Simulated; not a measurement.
# The complex V_F-Lu_Mg in MgF2 (P4_2/mnm) at charge +1

How does the lattice of MgF2 (P4_2/mnm) respond to V_F-Lu_Mg at charge +1, and which states lie at the filling edge? The model is a cell of 72 host atoms with 1 site emptied and Lu put on another atom's site.

Program: an electronic-structure code. Level of theory: plane-wave PAW DFT, PBEsol; relaxation and single points of a defect supercell at fixed charge in a uniform background. Results are calculated unless marked as measured.

## (1) The structure

The cell holds 71 atoms: 23 Mg, 47 F and 1 Lu. Cell: a = 9.279 Å, b = 9.279 Å, c = 9.191 Å, α = 90.0°, β = 90.0°, γ = 90.0°. It derives from MgF2 (space group P4_2/mnm). Nearest the centre at fractional (0.326, 0.674, 0.500): Lu25 at 1.00 Å, F28 at 2.24 Å, F32 at 2.24 Å, F27 at 2.24 Å, F34 at 2.24 Å, Mg61 at 2.75 Å, Mg67 at 2.75 Å, F29 at 2.99 Å. The cell carries charge +1.

Known beforehand: the electronic dielectric constant, (2.03, 2.03, 2.06), and the static one, (5.73, 5.73, 4.84), from a response run on this crystal (DFPT, PBEsol) at that run's own cell.

The cell's shortest repeat is 9.2 Å.

The total moment is held at 1 μB.

## (2) Geometry, PBEsol

Each atom starts 0.05 Å or so off its site in a random direction: a symmetric start keeps its symmetry, and would miss off-centre moves and Jahn–Teller distortions. Forces are taken at one point at (¼, ¼, ¼). The cell holds 1 electron fewer than the neutral one, with a uniform background that keeps it neutral on the whole. The electron count is odd, so at least one spin is unpaired; this run locks the moment at 1 μB.

File qp1_M1.relax/input.yaml:

```yaml
crystal:
  lattice:
    - [9.27873723, 0.0, 0.0]
    - [0.0, 9.27873723, 0.0]
    - [0.0, 0.0, 9.19092355]
  atoms:
    - { symbol: Mg, position: [0.25, 0.25, 0.16666667] }
    - { symbol: Mg, position: [0.0, 0.0, 0.0] }
    - { symbol: F, position: [0.34826869, 0.34826869, 0.0] }
    - { symbol: F, position: [0.40173131, 0.09826869, 0.16666667] }
    - { symbol: F, position: [0.15173131, 0.15173131, 0.0] }
    - { symbol: F, position: [0.09826869, 0.40173131, 0.16666667] }
    - { symbol: Mg, position: [0.25, 0.25, 0.5] }
    - { symbol: Mg, position: [0.0, 0.0, 0.33333333] }
    - { symbol: F, position: [0.34826869, 0.34826869, 0.33333333] }
    - { symbol: F, position: [0.40173131, 0.09826869, 0.5] }
    - { symbol: F, position: [0.15173131, 0.15173131, 0.33333333] }
    - { symbol: F, position: [0.09826869, 0.40173131, 0.5] }
    - { symbol: Mg, position: [0.25, 0.25, 0.83333333] }
    - { symbol: Mg, position: [0.0, 0.0, 0.66666667] }
    - { symbol: F, position: [0.34826869, 0.34826869, 0.66666667] }
    - { symbol: F, position: [0.40173131, 0.09826869, 0.83333333] }
    - { symbol: F, position: [0.15173131, 0.15173131, 0.66666667] }
    - { symbol: F, position: [0.09826869, 0.40173131, 0.83333333] }
    - { symbol: Mg, position: [0.25, 0.75, 0.16666667] }
    - { symbol: Mg, position: [0.0, 0.5, 0.0] }
    - { symbol: F, position: [0.34826869, 0.84826869, 0.0] }
    - { symbol: F, position: [0.40173131, 0.59826869, 0.16666667] }
    - { symbol: F, position: [0.15173131, 0.65173131, 0.0] }
    - { symbol: F, position: [0.09826869, 0.90173131, 0.16666667] }
    - { symbol: Lu, position: [0.25, 0.75, 0.5] }
    - { symbol: Mg, position: [0.0, 0.5, 0.33333333] }
    - { symbol: F, position: [0.34826869, 0.84826869, 0.33333333] }
    - { symbol: F, position: [0.15173131, 0.65173131, 0.33333333] }
    - { symbol: F, position: [0.09826869, 0.90173131, 0.5] }
    - { symbol: Mg, position: [0.25, 0.75, 0.83333333] }
    - { symbol: Mg, position: [0.0, 0.5, 0.66666667] }
    - { symbol: F, position: [0.34826869, 0.84826869, 0.66666667] }
    - { symbol: F, position: [0.40173131, 0.59826869, 0.83333333] }
    - { symbol: F, position: [0.15173131, 0.65173131, 0.66666667] }
    - { symbol: F, position: [0.09826869, 0.90173131, 0.83333333] }
    - { symbol: Mg, position: [0.75, 0.25, 0.16666667] }
    - { symbol: Mg, position: [0.5, 0.0, 0.0] }
    - { symbol: F, position: [0.84826869, 0.34826869, 0.0] }
    - { symbol: F, position: [0.90173131, 0.09826869, 0.16666667] }
    - { symbol: F, position: [0.65173131, 0.15173131, 0.0] }
    - { symbol: F, position: [0.59826869, 0.40173131, 0.16666667] }
    - { symbol: Mg, position: [0.75, 0.25, 0.5] }
    - { symbol: Mg, position: [0.5, 0.0, 0.33333333] }
    - { symbol: F, position: [0.84826869, 0.34826869, 0.33333333] }
    - { symbol: F, position: [0.90173131, 0.09826869, 0.5] }
    - { symbol: F, position: [0.65173131, 0.15173131, 0.33333333] }
    - { symbol: F, position: [0.59826869, 0.40173131, 0.5] }
    - { symbol: Mg, position: [0.75, 0.25, 0.83333333] }
    - { symbol: Mg, position: [0.5, 0.0, 0.66666667] }
    - { symbol: F, position: [0.84826869, 0.34826869, 0.66666667] }
    - { symbol: F, position: [0.90173131, 0.09826869, 0.83333333] }
    - { symbol: F, position: [0.65173131, 0.15173131, 0.66666667] }
    - { symbol: F, position: [0.59826869, 0.40173131, 0.83333333] }
    - { symbol: Mg, position: [0.75, 0.75, 0.16666667] }
    - { symbol: Mg, position: [0.5, 0.5, 0.0] }
    - { symbol: F, position: [0.84826869, 0.84826869, 0.0] }
    - { symbol: F, position: [0.90173131, 0.59826869, 0.16666667] }
    - { symbol: F, position: [0.65173131, 0.65173131, 0.0] }
    - { symbol: F, position: [0.59826869, 0.90173131, 0.16666667] }
    - { symbol: Mg, position: [0.75, 0.75, 0.5] }
    - { symbol: Mg, position: [0.5, 0.5, 0.33333333] }
    - { symbol: F, position: [0.84826869, 0.84826869, 0.33333333] }
    - { symbol: F, position: [0.90173131, 0.59826869, 0.5] }
    - { symbol: F, position: [0.65173131, 0.65173131, 0.33333333] }
    - { symbol: F, position: [0.59826869, 0.90173131, 0.5] }
    - { symbol: Mg, position: [0.75, 0.75, 0.83333333] }
    - { symbol: Mg, position: [0.5, 0.5, 0.66666667] }
    - { symbol: F, position: [0.84826869, 0.84826869, 0.66666667] }
    - { symbol: F, position: [0.90173131, 0.59826869, 0.83333333] }
    - { symbol: F, position: [0.65173131, 0.65173131, 0.66666667] }
    - { symbol: F, position: [0.59826869, 0.90173131, 0.83333333] }
  host:
    repeats: [2, 2, 3]
    atoms:
      - { symbol: Mg, position: [0.5, 0.5, 0.5] }
      - { symbol: Mg, position: [0.0, 0.0, 0.0] }
      - { symbol: F, position: [0.69653738, 0.69653738, 0.0] }
      - { symbol: F, position: [0.80346262, 0.19653738, 0.5] }
      - { symbol: F, position: [0.30346262, 0.30346262, 0.0] }
      - { symbol: F, position: [0.19653738, 0.80346262, 0.5] }
total_charge: 1
basis:
  ecutwfc: 420
  xc_grid: 2
hamiltonian:
  xc: pbesol
  pseudopotentials: { kind: paw, paw: { folder: soft_1 }, xc_functional: pbe }
kpoints:
  mp_grid: { grid: [1, 1, 1], shift: [0.25, 0.25, 0.25] }
magnetization:
  spin_polarized: true
  initial_magnetization: 1
  spin_locking: { lock_magnetization: hard }
scf:
  occupations: { method: fixed }
  max_iter: 80
output:
  forces: true
  charged_corrections:
    epsilon: [2.03, 2.03, 2.06]
    static_epsilon: [5.73, 5.73, 4.84]
    defect_position: [0.325866, 0.674134, 0.5]
relax:
  f_tol: 0.02
  max_steps: 80
  random_displacement: { amplitude: 0.05, seed: 590 }
checkpoint:
  write: "../qp1_M1.relax.run"
  compress: false
  write_wavefunctions: true
  write_every: 100000
```

Command:

```sh
$ dft run input.yaml --threads 4 --pin off --max-ram 15073MiB --backend cpu --events-out ev --progress --plain --runs-dir out
```

Numbers of over 12 decimals in the logs are rounded to 6 here.

Output:

```text
[... repeated set-up lines and file paths are left out, and long positions are rounded to six places ...]
Engine: dft, aarch64-unknown-linux-gnu
Pseudopotentials: kind: paw
Pseudopotential: Mg, paw, valence charge 10, recommended cutoff 420 eV (normal), soft_1/Mg.paw
Pseudopotential: F, paw, valence charge 7, recommended cutoff 420 eV (normal), soft_1/F.paw
Pseudopotential: Lu, paw, valence charge 25, recommended cutoff 420 eV (normal), soft_1/Lu.paw
Functional definition: PBEsol
  exchange = pbesol_x
  correlation = pbesol_c
Crystal: 71 atoms, lattice volume = 791.292 Å³
Basis set: ecut = 420 eV, 15483 PW (Γ), exchange–correlation on 128×128×128 points (8 copies of the dense FFT grid, shifted against one another)
Bands: 363, of which v1, the nominal top of the filled ones, is band 292 counted from 1 (291 counted from 0)
Symmetry: 1 space group operations
k-points: 1
Non-local potential: Mg, projectors of the file, l = 0: 3, l = 1: 2, l = 2: 1
Non-local potential: F, projectors of the file, l = 0: 2, l = 1: 2, l = 2: 1
Non-local potential: Lu, projectors of the file, l = 0: 3, l = 1: 2, l = 2: 2, l = 3: 3
PAW form: soft (Blöchl's): semilocal exchange-correlation on the pseudo side does not see the compensation charge
PAW frozen core: Mg, regenerated for the run's functional, and the local potential with it (the file was generated under x = pbe(κ = 0.804, μ = 0.219515), c = pbe(β = 0.066725))
PAW frozen core: F, regenerated for the run's functional, and the local potential with it (the file was generated under x = pbe(κ = 0.804, μ = 0.219515), c = pbe(β = 0.066725))
PAW frozen core: Lu, regenerated for the run's functional, and the local potential with it (the file was generated under x = pbe(κ = 0.804, μ = 0.219515), c = pbe(β = 0.066725))
PAW one-centre angular grid: Mg, 110 points (default); XC on 64 Gauss nodes
PAW one-centre angular grid: F, 110 points (default); XC on 64 Gauss nodes
PAW one-centre angular grid: Lu, 590 points (default); XC on 64 Gauss nodes
Initial density: superposition of atomic densities (chi_scale 0.1, normalization cell, long waves kept (reshape's long-wave potential 0.84 eV rms))
Starting moments: Σ|m| = 1 μB on 71 of 71 sites
Initial wavefunctions: pseudopotential atomic-orbital guess
Functional: x = pbesol(κ = 0.804, μ = 0.123457), c = pbesol(β = 0.046)
SCF iter   1: F=—  HF=-96401.609739 eV  |F-HF|=—  |Δ(HF+E_count)|=         —  Δρ=1.03e-1 (↑9.79e-2 ↓1.03e-1)  dr2=6.54e2  dr2_m=1.91e-1  M=1.000 μB ∫|m|=1.055 μB  β_m=0.30  ethr=3.10e-3  ⟨swp⟩=3.0  Hψ=2272  notcnv=0  defer=136
preconditioner: auto → Resta (q_TF=auto, 2.593 Å⁻¹)  ε∞=3.1  [insulator: Δε(μ)=0.028 eV  Ē_g=17.965 eV  n_scr=250 (ndim 8)  ℏωp=26.1 eV  f_vac=0.004  ε∞_Penn≈3.1]
spin=Collinear: Resta preconditioning applied to the charge; magnetization (m = ρ↑ − ρ↓) channel mixes plain (no charge-response kernel on spin).
SCF iter   2: F=—  HF=-96346.594975 eV  |F-HF|=—  |Δ(HF+E_count)|=    5.50e1  Δρ=4.21e-2 (↑3.98e-2 ↓4.21e-2)  dr2=3.95e1  dr2_m=1.09e-1  M=1.000 μB ∫|m|=1.064 μB  β_m=0.30  ethr=3.10e-3  ⟨swp⟩=4.0  Hψ=1641  notcnv=0  defer=136
SCF iter   3: F=—  HF=-96337.301462 eV  |F-HF|=—  |Δ(HF+E_count)|=    9.29e0  Δρ=2.72e-2 (↑2.57e-2 ↓2.72e-2)  dr2=1.87e1  dr2_m=6.05e-2  M=1.000 μB ∫|m|=1.057 μB  β_m=0.47  ethr=3.10e-3  ⟨swp⟩=5.0  Hψ=1269  notcnv=0  defer=138
SCF iter   4: F=—  HF=-96333.539971 eV  |F-HF|=—  |Δ(HF+E_count)|=    3.76e0  Δρ=9.98e-3 (↑9.79e-3 ↓9.98e-3)  dr2=3.26e0  dr2_m=8.16e-3  M=1.000 μB ∫|m|=1.034 μB  β_m=0.49  ethr=3.10e-3  ⟨swp⟩=2.5  Hψ=1328  notcnv=0  defer=139
SCF iter   5: F=—  HF=-96332.804990 eV  |F-HF|=—  |Δ(HF+E_count)|=   7.35e-1  Δρ=3.50e-3 (↑3.44e-3 ↓3.50e-3)  dr2=5.33e-1  dr2_m=1.05e-3  M=1.000 μB ∫|m|=1.028 μB  β_m=0.53  ethr=5.59e-4  ⟨swp⟩=3.0  Hψ=1304  notcnv=0  defer=139
SCF iter   6: F=—  HF=-96332.698459 eV  |F-HF|=—  |Δ(HF+E_count)|=   1.07e-1  Δρ=2.16e-3 (↑2.16e-3 ↓2.04e-3)  dr2=9.72e-2  dr2_m=3.09e-4  M=1.000 μB ∫|m|=1.019 μB  β_m=0.68  ethr=9.15e-5  ⟨swp⟩=3.0  Hψ=1375  notcnv=0  defer=139
SCF iter   7: F=—  HF=-96332.695623 eV  |F-HF|=—  |Δ(HF+E_count)|=   2.84e-3  Δρ=4.78e-4 (↑4.73e-4 ↓4.78e-4)  dr2=6.99e-3  dr2_m=1.01e-5  M=1.000 μB ∫|m|=1.018 μB  β_m=0.70  ethr=1.67e-5  ⟨swp⟩=4.0  Hψ=1140  notcnv=0  defer=139
SCF iter   8: F=—  HF=-96332.700556 eV  |F-HF|=—  |Δ(HF+E_count)|=   4.93e-3  Δρ=2.42e-4 (↑2.38e-4 ↓2.42e-4)  dr2=2.26e-3  dr2_m=3.03e-6  M=1.000 μB ∫|m|=1.018 μB  β_m=0.85  ethr=1.20e-6  ⟨swp⟩=2.0  Hψ=1326  notcnv=0  defer=139
SCF iter   9: F=—  HF=-96332.701559 eV  |F-HF|=—  |Δ(HF+E_count)|=   1.00e-3  Δρ=1.69e-4 (↑1.68e-4 ↓1.69e-4)  dr2=6.80e-4  dr2_m=6.79e-7  M=1.000 μB ∫|m|=1.018 μB  β_m=0.80  ethr=3.87e-7  ⟨swp⟩=3.0  Hψ=1136  notcnv=0  defer=139
SCF iter  10: F=—  HF=-96332.701426 eV  |F-HF|=—  |Δ(HF+E_count)|=   1.33e-4  Δρ=4.32e-5 (↑4.32e-5 ↓4.15e-5)  dr2=3.62e-5  dr2_m=1.50e-7  M=1.000 μB ∫|m|=1.018 μB  β_m=0.78  ethr=1.17e-7  ⟨swp⟩=2.5  Hψ=1136  notcnv=0  defer=139
SCF iter  11: F=-96332.701426 eV  HF=-96332.701430 eV  |F-HF|=3.66e-6  |Δ(HF+E_count)|=   3.46e-6  Δρ=1.79e-5 (↑1.79e-5 ↓1.72e-5)  dr2=8.81e-6  dr2_m=1.71e-8  M=1.000 μB ∫|m|=1.018 μB  ethr=1.72e-9  ⟨swp⟩=4.0  Hψ=2284  notcnv=0
SCF 1 converged in 11 iterations: F = -96332.701426 eV  dr2 = 8.81e-6
  greatest PAW one-centre occupation: 1.000 electrons in one spin orbital (limit 2), on the Mg atom at site 48 (counted from 0), in its partial waves of l = 0
relax step   1: F+E_penalty+E_count = -96332.70142624 eV  Δ(F+E_penalty+E_count) = +0.000e0 eV  max|allowed force component| = 2.101e0 eV/Å  Δτ_max = 0.0000 Å  (11 SCF iters, dr2 threshold 1.00e-5 eV, accepted)
[... the SCF cycles and remarks between the steps are left out from here to the last step ...]
relax step   2: F+E_penalty+E_count = -96333.70980935 eV  Δ(F+E_penalty+E_count) = -1.008e0 eV  max|allowed force component| = 7.039e-1 eV/Å  Δτ_max = 0.0918 Å  (6 SCF iters, dr2 threshold 1.00e-4 eV, accepted)
relax step   3: F+E_penalty+E_count = -96334.17573950 eV  Δ(F+E_penalty+E_count) = -4.659e-1 eV  max|allowed force component| = 2.303e-1 eV/Å  Δτ_max = 0.0867 Å  (7 SCF iters, dr2 threshold 3.10e-5 eV, accepted)
relax step   4: F+E_penalty+E_count = -96334.17489649 eV  Δ(F+E_penalty+E_count) = +8.430e-4 eV  max|allowed force component| = 4.078e-1 eV/Å  Δτ_max = 0.1120 Å  (7 SCF iters, dr2 threshold 5.68e-6 eV, rejected (line search))
relax step   5: F+E_penalty+E_count = -96334.19552405 eV  Δ(F+E_penalty+E_count) = -1.978e-2 eV  max|allowed force component| = 7.092e-2 eV/Å  Δτ_max = 0.0308 Å  (9 SCF iters, accepted)
relax step   6: F+E_penalty+E_count = -96334.19959708 eV  Δ(F+E_penalty+E_count) = -4.073e-3 eV  max|allowed force component| = 5.681e-3 eV/Å  Δτ_max = 0.0118 Å  (7 SCF iters, dr2 threshold 4.77e-7 eV, accepted)
iter 1 solved again at ethr=3.19e-11 eV; its pass at ethr=3.10e-3 eV (dr2=1.86e-7 eV) is discarded
SCF iter   1: F=—  HF=-96334.199597 eV  |F-HF|=—  |Δ(HF+E_count)|=         —  Δρ=3.18e-6 (↑3.10e-6 ↓3.18e-6)  dr2=1.86e-7  dr2_m=1.90e-10  M=1.000 μB ∫|m|=1.022 μB  β_m=0.30  ethr=3.19e-11  ⟨swp⟩=1.0  Hψ=1786  notcnv=0  defer=134
SCF iter   2: F=-96334.199597 eV  HF=-96334.199597 eV  |F-HF|=3.56e-8  |Δ(HF+E_count)|=   2.96e-8  Δρ=2.22e-6 (↑2.15e-6 ↓2.22e-6)  dr2=9.48e-8  dr2_m=1.10e-10  M=1.000 μB ∫|m|=1.022 μB  ethr=1.72e-11  ⟨swp⟩=2.5  Hψ=2233  notcnv=0
SCF 7 converged in 2 iterations: F = -96334.199597 eV  dr2 = 9.48e-8
relax step   7: F+E_penalty+E_count = -96334.19959712 eV  Δ(F+E_penalty+E_count) = -3.669e-8 eV  max|allowed force component| = 5.671e-3 eV/Å  Δτ_max = 0.0000 Å  (2 SCF iters, accepted)
NSCF: frozen V_eff on 1 k-points
the band table was solved once a step of the walk had ended and its energy, with any forces and stress, was formed, with the checks that follow a solve (2851 applications of the Hamiltonian). They found nothing against the state; [...]
SCF converged after 2 iterations
Magnetization: 1.0000 μB (292.0000 up, 291.0000 down)
Absolute magnetization: 1.0176 μB (∫|ρ↑−ρ↓|, with the PAW one-centre terms)
Spin contamination: 0.0011 ħ² per cell (⟨S²⟩ above its minimum at these occupations)
Per-site moments (μB) at R_I (Å): [(0.000238581, 0.819974), (2.474756467563801e-5, 0.818871), (0.00026022, 0.819953), [... 68 left out ...]
Free energy (F): -96334.199597 eV
Harris-Foulkes:  -96334.199597 eV  (|F-HF|=3.56e-8)
Internal energy: -96334.199597 eV  (E = F + TS)
E sigma→0 (E₀):  -96334.199597 eV
Fermi energy:    7.016304 (↑ 7.016304, ↓ 2.443750) eV
--- Per-component energies (eV) ---
  E_band       = -9543.815618
  E_kinetic    = 11389.662587
  E_local      = -71868.032962  (includes V_loc(G=0)·N_el)
  E_nonlocal   = 9290.992161
  E_hartree    = 25718.849516
  E_xc         = -4404.180479
  E_vxc        = -5674.169966  (∫ρ·V_xc dr)
  E_paw        = -23286.336033  (= ΣΔE_a)
  E_vpaw       = -4119.997092  (= ΣTr[D̂ρ^β])
  E_aug_tail   = 0.029346  (compensation charges beyond the density's cutoff)
  E_ewald      = -43179.724257
  E_core_change = 4.540523  (= ΣΔE_core)
  E_smearing   = -0.000000  (= −TS)
  E_closure    = -0.000000  (closes the sum)
  E_deformation_potential = 13.157059  (in the stress; not in F)
  Σ components = -96334.199597   (vs F -96334.199597, Δ=0.00e0)
--- Forces (eV/Å), atoms counted from 1 ---
  atom   1  Mg     0.00009795    -0.00022397     0.00063405
  atom   2  Mg     0.00214761    -0.00239644    -0.00037339
  [... 16 atoms left out ...]
  atom  19  Mg    -0.00141315    -0.00087306    -0.00298740
  [... 5 atoms left out ...]
  atom  25  Lu    -0.00252769     0.00486287     0.00319838
  [... 1 atom left out ...]
  atom  27  F     -0.00146005     0.00425282    -0.00304155
  atom  28  F     -0.00378475     0.00238439    -0.00133160
  atom  29  F      0.00027724     0.00065789    -0.00098056
  [... 2 atoms left out ...]
  atom  32  F     -0.00232413     0.00208552     0.00091052
  atom  33  F      0.00013271    -0.00122922     0.00161570
  atom  34  F     -0.00275860     0.00175315     0.00225598
  [... 26 atoms left out ...]
  atom  61  Mg     0.00177469    -0.00157373    -0.00371746
  [... 5 atoms left out ...]
  atom  67  Mg     0.00314289    -0.00256073     0.00395527
  [... 4 atoms left out ...]
  max |Σ_I F_I| component: 1.04e-3 eV/Å
--- Charged-cell corrections in eV (Makov–Payne, q = +1.000 e, ε = [5.730, 5.730, 4.840]) ---
  F (periodic)     = -96334.199597  (uncorrected; the corrections below are reported, never added to it)
  E_corr1          = +0.406973  (monopole, q²α_M/2ε̄L, of the cell on which ε is isotropic)
  F Makov-Payne    = -96333.792624  (F + E_corr1; no measured alignment; for a localised charge, not one spread in a band: unchecked)
  no potential alignment in this run, which stands beside a crystal: run the host's input off dft write-host-input, and read the two finished runs by dft place-levels (neither reads a slab, a wire or a sheet, whose cell leaves a vacuum)
--- Band table (eV) ---
  k-point 0 ↑: bands = ["-68.0915", "-68.0891", "-68.0155", "-68.0147", [... 355 left out ...] "17.9930", "17.9993", "18.0202", "18.0438"]
  k-point 0 ↓: bands = ["-68.0914", "-68.0890", "-67.9999", "-67.9992", [... 355 left out ...] "18.0161", "18.0213", "18.0285", "18.0563"]
--- Relaxed structure (7 steps of the walk, 6 accepted, 0 SCFs on fresh bases) ---
  F+E_penalty+E_count = -96334.19959712 eV   max|allowed force component| = 5.671e-3 eV/Å
  atoms:
    - { symbol: Mg, position: [0.248622, 0.250381, 0.166386] }
    - { symbol: Mg, position: [-0.000375, -8.674909263264505e-5, 0.000346] }
    [... 16 atoms left out ...]
    - { symbol: Mg, position: [0.249063, 0.750567, 0.157844] }
    [... 5 atoms left out ...]
    - { symbol: Lu, position: [0.260026, 0.739300, 0.500321] }
    [... 1 atom left out ...]
    - { symbol: F, position: [0.351690, 0.850487, 0.322377] }
    - { symbol: F, position: [0.149022, 0.647813, 0.322210] }
    - { symbol: F, position: [0.096475, 0.902969, 0.500346] }
    [... 2 atoms left out ...]
    - { symbol: F, position: [0.351620, 0.850545, 0.678309] }
    - { symbol: F, position: [0.400637, 0.598974, 0.832578] }
    - { symbol: F, position: [0.148974, 0.647866, 0.678455] }
    [... 26 atoms left out ...]
    - { symbol: Mg, position: [0.505428, 0.494106, 0.328394] }
    [... 5 atoms left out ...]
    - { symbol: Mg, position: [0.505391, 0.494152, 0.672210] }
    [... 4 atoms left out ...]
```

Elapsed: 3 min, on 4 threads of Arm Neoverse V2, shared host; peak memory 3.2 GiB.

Step by step:

```
step  energy less that of the first step (eV)  largest force component (eV/Å)
   1                                   0.0000                          2.1012
   2                                  -1.0084                          0.7038
   3                                  -1.4743                          0.2303
   4                                  -1.4735                          0.4078
   5                                  -1.4941                          0.0709
   6                                  -1.4982                          0.0057
   7                                  -1.4982                          0.0057
```

Relaxation step 4 was tried and not accepted.

The atoms that moved most (Å, from the sites as typed, ahead of the random displacement, the mean shift of all atoms taken out):

```
atom      dx      dy      dz  length
Lu25   0.099  -0.101   0.000   0.141
 F28  -0.019  -0.038  -0.105   0.114
 F34  -0.020  -0.037   0.105   0.113
 F32   0.037   0.020   0.104   0.112
 F27   0.038   0.019  -0.104   0.112
Mg61   0.056  -0.056  -0.048   0.093
Mg67   0.056  -0.056   0.048   0.092
Mg30  -0.003   0.004   0.084   0.085
```

The largest force component ends at 0.0057 eV/Å, within the tolerance of 0.02 eV/Å. The energy fell by 1.50 eV, counted from the randomly displaced start.

The atoms nearest to the centre after the run:

```
atom  distance (Å)
Lu25         0.860
 F27         2.324
 F32         2.329
 F28         2.329
 F34         2.333
Mg61         2.838
Mg67         2.841
 F29         3.006
```

[end of part 1 of 2]

[Logs are printed without paths, hosts, clocks, repeated set-up lines and the standing remarks that a program may print on its own settings, such as how far it seeks lower states.]

[Hosts, paths, dates, database ids (printed as entryN), source tags and the programs' standing remarks are cut or masked in the printed files.]

[A defect's name tells the site on which it was built; relaxed atoms can leave that site.]

[For some hosts the program warned that the k-mesh of the response run may be too coarse for force constants and the static dielectric constant; such warnings are not shown here.]
